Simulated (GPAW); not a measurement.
**HgTe (Coloradoite): convergence and level of theory in optics**

How far do the settings move the optical read-outs of HgTe (Coloradoite)? The cell comes from an older database entry, whose edges can differ from later determinations, mostly by under a per cent.

Main program and level: GPAW 26.7.0; DFT, LDA, plane-wave PAW (GPAW data sets), scalar-relativistic, RPA, optical limit.

The database entry behind the starting cell differs from later determinations by our own check (about 0.5 % short), so it need not match the best structure at ambient conditions.

## 1. Starting point

It takes space group F-43m (No. 216, cubic). The conventional cell has a = 6.429 Å, b = 6.429 Å, c = 6.429 Å, α = 90.00°, β = 90.00°, γ = 90.00°. Hg has 4 Te at 2.78 Å nearest. Nearest to Te lie 4 Hg at 2.78 Å. Farther neighbours and most contacts between anions are not listed.

## 2. Ground state

First the ground state: is it a metal or has it a gap?

This step: DFT, LDA, plane-wave PAW (GPAW data sets), scalar-relativistic, ground state (GPAW 26.7.0).

The input, gs.py:

```python
from ase import Atoms
from ase.dft.bandgap import bandgap
from gpaw import GPAW, PW, FermiDirac

atoms = Atoms(['Hg', 'Te'],
              cell=[[0.000000000000, 3.214500000000, 3.214500000000],
                    [3.214500000000, 0.000000000000, 3.214500000000],
                    [3.214500000000, 3.214500000000, 0.000000000000]],
              scaled_positions=[[0.000000000000, 0.000000000000, 0.000000000000],
                                [0.750000000000, 0.750000000000, 0.750000000000]],
              pbc=[True, True, True])
atoms.calc = GPAW(mode=PW(450), xc='LDA', kpts={'size': (6, 6, 6), 'gamma': True},
                  occupations=FermiDirac(0.05), maxiter=150, txt='gs.txt')
print('energy (eV)', atoms.get_potential_energy())
print('Fermi level (eV)', atoms.calc.get_fermi_level())
print('valence electrons', atoms.calc.get_number_of_electrons())
print('gap (eV)', bandgap(atoms.calc, output=None)[0])
print('direct gap (eV)', bandgap(atoms.calc, direct=True, output=None)[0])
atoms.calc.write('gs.gpw')
```

Launch:

```sh
$ OMP_NUM_THREADS=1 python gs.py
```

Numbers of over 12 decimals in the logs are rounded to 6 here.

The log of the run:

```text
__  _  _
 | _ |_)|_||  |
 |__||  | ||/\| - 26.7.0

Versions:
  Python: 3.12.14
  ASE:    3.29.0
  Numpy:  2.5.5
  Scipy:  1.18.1
  Libxc:  7.0.0

Input parameters:
  mode=PW(ecut=450.000000),
  kpts=MonkhorstPack(size=(6, 6, 6), gamma=True),
  maxiter=150,
  occupations=Occupations(name='fermi-dirac', width=0.05, fixmagmom=False),
  xc=XC(name='LDA')

Diagonalizing LCAO Hamiltonian
Converting LCAO to pw mode

[...]
| band index |      eig [eV] | occ [0-2] |
|          0 |       -59.185 |     2.000 |
|        ... |               |           |
|          5 |        -3.173 |     2.000 |
|          6 |        -3.173 |     2.000 |
[...]
|         14 |         8.546 |     0.000 |
|         15 |         8.546 |     0.000 |

No gap
No difference between direct/indirect transitions

--- standard output ---
energy (eV) -5.894084
Fermi level (eV) 4.408099
valence electrons 24.0
gap (eV) 0.0
direct gap (eV) 0.0
[key lines of the parts left out:]
Converged in 9 steps
Free energy:      -5.894557
dipole moment: (-17.605939, -17.605939, -17.605939)  # |e|*Ang
```

Elapsed: 8.6 s, on 1 thread of Arm Neoverse V1, shared host; peak memory 0.16 GiB.

Read-outs, printed or worked out from the files:

* energy: -5.894 eV
* Fermi energy: 4.408 eV
* electrons: 24

There are states at the Fermi level within the smearing, so the occupations stay smeared and the carriers get a Drude term.

## 3. Bands for the response

At the fixed density, many empty bands are solved on the mesh of the response, since the spectrum sums over them.

This step: DFT, LDA, plane-wave PAW (GPAW data sets), scalar-relativistic, bands at fixed density (GPAW 26.7.0).

The input, nscf.py:

```python
from ase.dft.bandgap import bandgap
from gpaw import GPAW, FermiDirac

calc = GPAW('gs.gpw').fixed_density(kpts={'size': (16, 16, 16), 'gamma': True}, nbands=51, convergence={'bands': 45},
                                    occupations=FermiDirac(0.05), txt='nscf.txt')
print('gap (eV)', bandgap(calc, output=None)[0])
print('direct gap (eV)', bandgap(calc, direct=True, output=None)[0])
print('top band over the Fermi level (eV)', min(calc.get_eigenvalues(kpt=k)[44] for k in range(len(calc.get_ibz_k_points()))) - calc.get_fermi_level())
calc.write('full.gpw', mode='all')
```

Launch:

```sh
$ OMP_NUM_THREADS=1 python nscf.py
```

The log of the run:

```text
Diagonalizing LCAO Hamiltonian
Converting LCAO to pw mode
convergence criteria:
- Maximum integral of absolute [eigenst]ate change: 4e-08 eV^2 / valence electron
maximum number of iterations: 150

SCF iterations
|iter     |      energy | eigst |  dens |
|iter:   1||             | +3.57 |       |
|iter:   2||             | +2.22 |       |
|iter:   3||             | +1.24 |       |
[...]
|iter:  11||             | -6.12 |       |
|iter:  12||             | -6.92 |       |
|iter:  13||             | -7.47c|       |
SCF steps: 13
  __  _  _
 | _ |_)|_||  |
 |__||  | ||/\| - 26.7.0

Versions:
  Python: 3.12.14
  ASE:    3.29.0
  Numpy:  2.5.5
  Scipy:  1.18.1
  Libxc:  7.0.0

Input parameters:
  mode=PW(ecut=450.000000),
  convergence={'bands': 45},
  gpts=array([24, 24, 24]),
  kpts=MonkhorstPack(size=(16, 16, 16), gamma=True),
  maxiter=150,
  nbands=51,
  occupations=Occupations(name='fermi-dirac', width=0.05, fixmagmom=False),
  parallel={},
  xc=XC(name='LDA')

--- standard output ---
gap (eV) 0.0
direct gap (eV) 0.0
top band over the Fermi level (eV) 29.694808
```

Run time: 4.7 min. Hardware: 1 thread; peak memory 0.38 GiB.

## 4. Dielectric function, RPA

Local fields let the induced charge screen the field inside the cell, which as a rule lowers ε, most along directions where the density is uneven.

This step: DFT, LDA, plane-wave PAW (GPAW data sets), scalar-relativistic, RPA, optical limit (GPAW 26.7.0).

The input, df.py:

```python
from gpaw.response.df import DielectricFunction

df = DielectricFunction('full.gpw', frequencies={'type': 'nonlinear', 'domega0': 0.03, 'omega2': 8},
                        ecut=50,
                        eta=0.1,
                        nbands=45,
                        rate=0.03,
                        txt='df.txt')
for direction in ['x']:
    df.get_dielectric_function(xc='RPA', direction=direction, filename=f'df_{direction}.csv')
```

Launch:

```sh
$ OMP_NUM_THREADS=1 python df.py
```

The log of the run:

```text
Using integrator: PointIntegrator
NonLinearFrequencyDescriptor(from 0.000 to 97.120 eV, 538 points)
Nonperiodic BCs:  [False False False]
Using integrator: PointIntegrator
NonLinearFrequencyDescriptor(from 0.000 to 97.120 eV, 538 points)
Nonperiodic BCs:  [False False False]
Using integrator: PointIntegrator

Calculating chi0 body with:
    Ground state adapter containing:
    Number of spins: 1
    Number of kpoints: 4096
    Number of irreducible kpoints: 145
    Number of completely occupied states: 10
    Number of partially occupied states: 13

[...]
Integral kind: spectral function wings

Calculating drude chi0 with:
    Number of frequency points:538
    Plasma frequency decay rate: 0.03 eV

    Ground state adapter containing:
    Number of spins: 1
    Number of kpoints: 4096
    Number of irreducible kpoints: 145
    Number of completely occupied states: 10
    Number of partially occupied states: 13

Symmetries of q_c:
    Direct symmetries (Uq -> q): 24
    Indirect symmetries (TUq -> q): 24
In total 48 allowed symmetries.

145 groups of equivalent kpoints. 96.4599609375% reduction.

Integral kind: intraband
Plasma frequency:
[[0.29+0.j 0.  +0.j 0.  -0.j]
 [0.  +0.j 0.29+0.j 0.  -0.j]
 [0.  -0.j 0.  -0.j 0.29+0.j]]
```

Wall time 47 s (1 thread); peak memory 0.34 GiB.

This step gave:

- main peak of the optical conductivity above 1 eV, first axis: 4.264 eV

The Im ε, E ∥ x has structure finer than the step of the table below, so its rows give means over 0.5 eV, whole bins alone (the curve runs from 0.305 to 19.9 eV). Peaks (eV: height): 0.34: 7.62, 1.11: 8.26, 2.02: 12.2, 4.24: 11.4, 5.77: 6.59.

Table of Im ε, E ∥ x by photon energy; means over each step:

```tsv
photon energy (eV)	Im ε, E ∥ x
1.0	6.39
1.5	9.88
2.0	11.6
2.5	8.48
3.0	7.17
3.5	6.55
4.0	9.60
4.5	9.35
5.0	6.33
5.5	5.65
6.0	5.99
6.5	4.50
7.0	3.57
7.5	2.56
8.0	1.92
8.5	1.68
9.0	1.59
9.5	1.71
10.0	1.65
10.5	1.20
11.0	0.973
11.5	0.939
12.0	0.859
12.5	0.822
13.0	0.713
13.5	0.609
14.0	0.643
14.5	0.608
15.0	0.533
15.5	0.501
16.0	0.420
16.5	0.433
17.0	0.451
17.5	0.479
18.0	0.496
18.5	0.454
19.0	0.420
19.5	0.390
```

## 5. ALDA kernel

The adiabatic LDA kernel adds short-range exchange and correlation to the response; in crystals it binds no excitons.

This step: DFT, LDA, plane-wave PAW (GPAW data sets), scalar-relativistic, linear-response TDDFT with the ALDA kernel, optical limit (GPAW 26.7.0).

df.py: that of step 4 with these lines changed.

```diff
@@ -9,2 +9,2 @@
 for direction in ['x']:
-    df.get_dielectric_function(xc='RPA', direction=direction, filename=f'df_{direction}.csv')
+    df.get_dielectric_function(xc='ALDA', direction=direction, filename=f'df_{direction}.csv')
```

Launch:

```sh
$ OMP_NUM_THREADS=1 python df.py
```

The log of the run:

```text
Using integrator: PointIntegrator
NonLinearFrequencyDescriptor(from 0.000 to 97.120 eV, 538 points)
Nonperiodic BCs:  [False False False]
Using integrator: PointIntegrator
NonLinearFrequencyDescriptor(from 0.000 to 97.120 eV, 538 points)
Nonperiodic BCs:  [False False False]
Using integrator: PointIntegrator

Calculating chi0 body with:
    Ground state adapter containing:
    Number of spins: 1
    Number of kpoints: 4096
    Number of irreducible kpoints: 145
    Number of completely occupied states: 10
    Number of partially occupied states: 13

[...]
Integral kind: spectral function wings

Calculating drude chi0 with:
    Number of frequency points:538
    Plasma frequency decay rate: 0.03 eV

    Ground state adapter containing:
    Number of spins: 1
    Number of kpoints: 4096
    Number of irreducible kpoints: 145
    Number of completely occupied states: 10
    Number of partially occupied states: 13

Symmetries of q_c:
    Direct symmetries (Uq -> q): 24
    Indirect symmetries (TUq -> q): 24
In total 48 allowed symmetries.

145 groups of equivalent kpoints. 96.4599609375% reduction.

Integral kind: intraband
Plasma frequency:
[[0.29+0.j 0.  +0.j 0.  -0.j]
 [0.  +0.j 0.29+0.j 0.  -0.j]
 [0.  -0.j 0.  -0.j 0.29+0.j]]
```

It took 49 s on 1 thread; peak memory 0.77 GiB.

Numbers from this step:

```
main peak of the optical conductivity above 1 eV, first axis : 4.252 eV
```

The Im ε has structure finer than the step of the table below, so its rows give means over 1 eV, whole bins alone (the curve runs from 0.305 to 19.9 eV). Peaks (eV: height): base run 0.3: 7.62, 1.1: 8.26, 2.0: 12.2, 4.2: 11.4, 5.8: 6.59; ALDA kernel 0.3: 7.73, 1.1: 8.60, 2.0: 12.9, 4.2: 12.0, 5.8: 6.91.

The runs together. The Im ε by photon energy; means over each step:

```tsv
photon energy (eV)	base run	ALDA kernel
1	6.61	6.90
2	10.9	11.5
3	7.15	7.59
4	9.15	9.72
5	6.51	6.60
6	5.73	5.91
7	3.45	3.43
8	2.00	2.00
9	1.60	1.73
10	1.58	1.54
11	1.01	0.989
12	0.871	0.872
13	0.713	0.710
14	0.632	0.649
15	0.544	0.542
16	0.434	0.437
17	0.449	0.457
18	0.486	0.498
19	0.424	0.427
```

The conductivity's main peak above 1 eV goes from 4.26 to 4.25 eV, at about the same cost with the bands' step included (this step alone took 49 s, against 47 s).

## 6. A changed input

In this try the input is made faulty on purpose, to show what that does.

This step: DFT, LDA, plane-wave PAW (GPAW data sets), scalar-relativistic, RPA, optical limit (GPAW 26.7.0).

The input, df.py:

```python
from gpaw.response.df import DielectricFunction

df = DielectricFunction('full.gpw', frequencies={'type': 'nonlinear', 'domega0': 0.03, 'omega2': 8},
                        ecut=50,
                        eta=2.0,
                        nbands=45,
                        rate=0.03,
                        txt='df.txt')
for direction in ['x']:
    df.get_dielectric_function(xc='RPA', direction=direction, filename=f'df_{direction}.csv')
```

Launch:

```sh
$ OMP_NUM_THREADS=1 python df.py
```

The log of the run:

```text
Using integrator: PointIntegrator
NonLinearFrequencyDescriptor(from 0.000 to 97.120 eV, 538 points)
Nonperiodic BCs:  [False False False]
Using integrator: PointIntegrator
NonLinearFrequencyDescriptor(from 0.000 to 97.120 eV, 538 points)
Nonperiodic BCs:  [False False False]
Using integrator: PointIntegrator

Calculating chi0 body with:
    Ground state adapter containing:
    Number of spins: 1
    Number of kpoints: 4096
    Number of irreducible kpoints: 145
    Number of completely occupied states: 10
    Number of partially occupied states: 13

    Linear response parametrization:
    q_c: [0.0, 0.0, 0.0]
    Number of frequency points: 538
    Planewave cutoff: 50.0
    Number of bands: 45
    Number of planewaves: 59
    Broadening (eta): 2.0

Integrating chi0 body.

Symmetries of q_c:
    Direct symmetries (Uq -> q): 24
    Indirect symmetries (TUq -> q): 24
In total 48 allowed symmetries.

145 groups of equivalent kpoints. 96.4599609375% reduction.

Integral kind: spectral function

Calculating chi0 optical extensions with:
    Ground state adapter containing:
    Number of spins: 1
    Number of kpoints: 4096
    Number of irreducible kpoints: 145
    Number of completely occupied states: 10
    Number of partially occupied states: 13

    Linear response parametrization:
    Number of frequency points: 538
    Planewave cutoff: 50.0
    Number of bands: 45
    Number of planewaves: 59
    Broadening (eta): 2.0
Integrating chi0 head and wings.

Symmetries of q_c:
    Direct symmetries (Uq -> q): 24
    Indirect symmetries (TUq -> q): 24
In total 48 allowed symmetries.

145 groups of equivalent kpoints. 96.4599609375% reduction.

Integral kind: spectral function wings

Calculating drude chi0 with:
    Number of frequency points:538
    Plasma frequency decay rate: 0.03 eV

    Ground state adapter containing:
    Number of spins: 1
    Number of kpoints: 4096
    Number of irreducible kpoints: 145
    Number of completely occupied states: 10
    Number of partially occupied states: 13

Symmetries of q_c:
    Direct symmetries (Uq -> q): 24
    Indirect symmetries (TUq -> q): 24
In total 48 allowed symmetries.

145 groups of equivalent kpoints. 96.4599609375% reduction.

Integral kind: intraband
Plasma frequency:
[[0.29+0.j 0.  +0.j 0.  -0.j]
 [0.  +0.j 0.29+0.j 0.  -0.j]
 [0.  -0.j 0.  -0.j 0.29+0.j]]
```

Run time: 48 s. Hardware: 1 thread; peak memory 0.34 GiB.

The run finished. A setting was moved off its sound value on purpose, so it serves as a test and not as the result.

The fault put into the input: a broadening of electronvolts.

The cure is to go back to the base run's input.

The conductivity's main peak above 1 eV, at 4.26 eV before, now lies at 5.86 eV, at about the same cost with the bands' step included (this step alone took 48 s, against 47 s). The lines are 2 eV wide here and 0.1 eV there, which moves peaks by itself.

The Im ε has structure finer than the step of the table below, so its rows give means over 0.5 eV, whole bins alone (the curve runs from 0.305 to 19.9 eV). Peaks (eV: height): sound run 0.34: 7.62, 1.11: 8.26, 2.02: 12.2, 4.24: 11.4, 5.77: 6.59; this run 3.85: 4.71.

The runs together. Im ε against photon energy; means over each step:

```tsv
photon energy (eV)	sound run	this run
1.0	6.39	2.34
1.5	9.88	3.24
2.0	11.6	3.90
2.5	8.48	4.32
3.0	7.17	4.57
3.5	6.55	4.69
4.0	9.60	4.70
4.5	9.35	4.61
5.0	6.33	4.41
5.5	5.65	4.13
6.0	5.99	3.80
6.5	4.50	3.45
7.0	3.57	3.09
7.5	2.56	2.75
8.0	1.92	2.44
8.5	1.68	2.18
9.0	1.59	1.95
9.5	1.71	1.76
10.0	1.65	1.59
10.5	1.20	1.44
11.0	0.973	1.31
11.5	0.939	1.19
12.0	0.859	1.09
12.5	0.822	0.995
13.0	0.713	0.916
13.5	0.609	0.847
14.0	0.643	0.786
14.5	0.608	0.733
15.0	0.533	0.685
15.5	0.501	0.643
16.0	0.420	0.607
16.5	0.433	0.577
17.0	0.451	0.551
17.5	0.479	0.528
18.0	0.496	0.507
18.5	0.454	0.486
19.0	0.420	0.465
19.5	0.390	0.444
```

(Part 1 of 2 ends here.)

[Machine, clock and banner lines and Python warnings are left out of the logs.]

[Logs are printed without paths, hosts, clocks, repeated set-up lines and the standing remarks that a program may print on its own settings, such as how far it seeks lower states.]

[Hosts, paths, dates, database ids (printed as entryN), source tags and the programs' standing remarks are cut or masked in the printed files.]
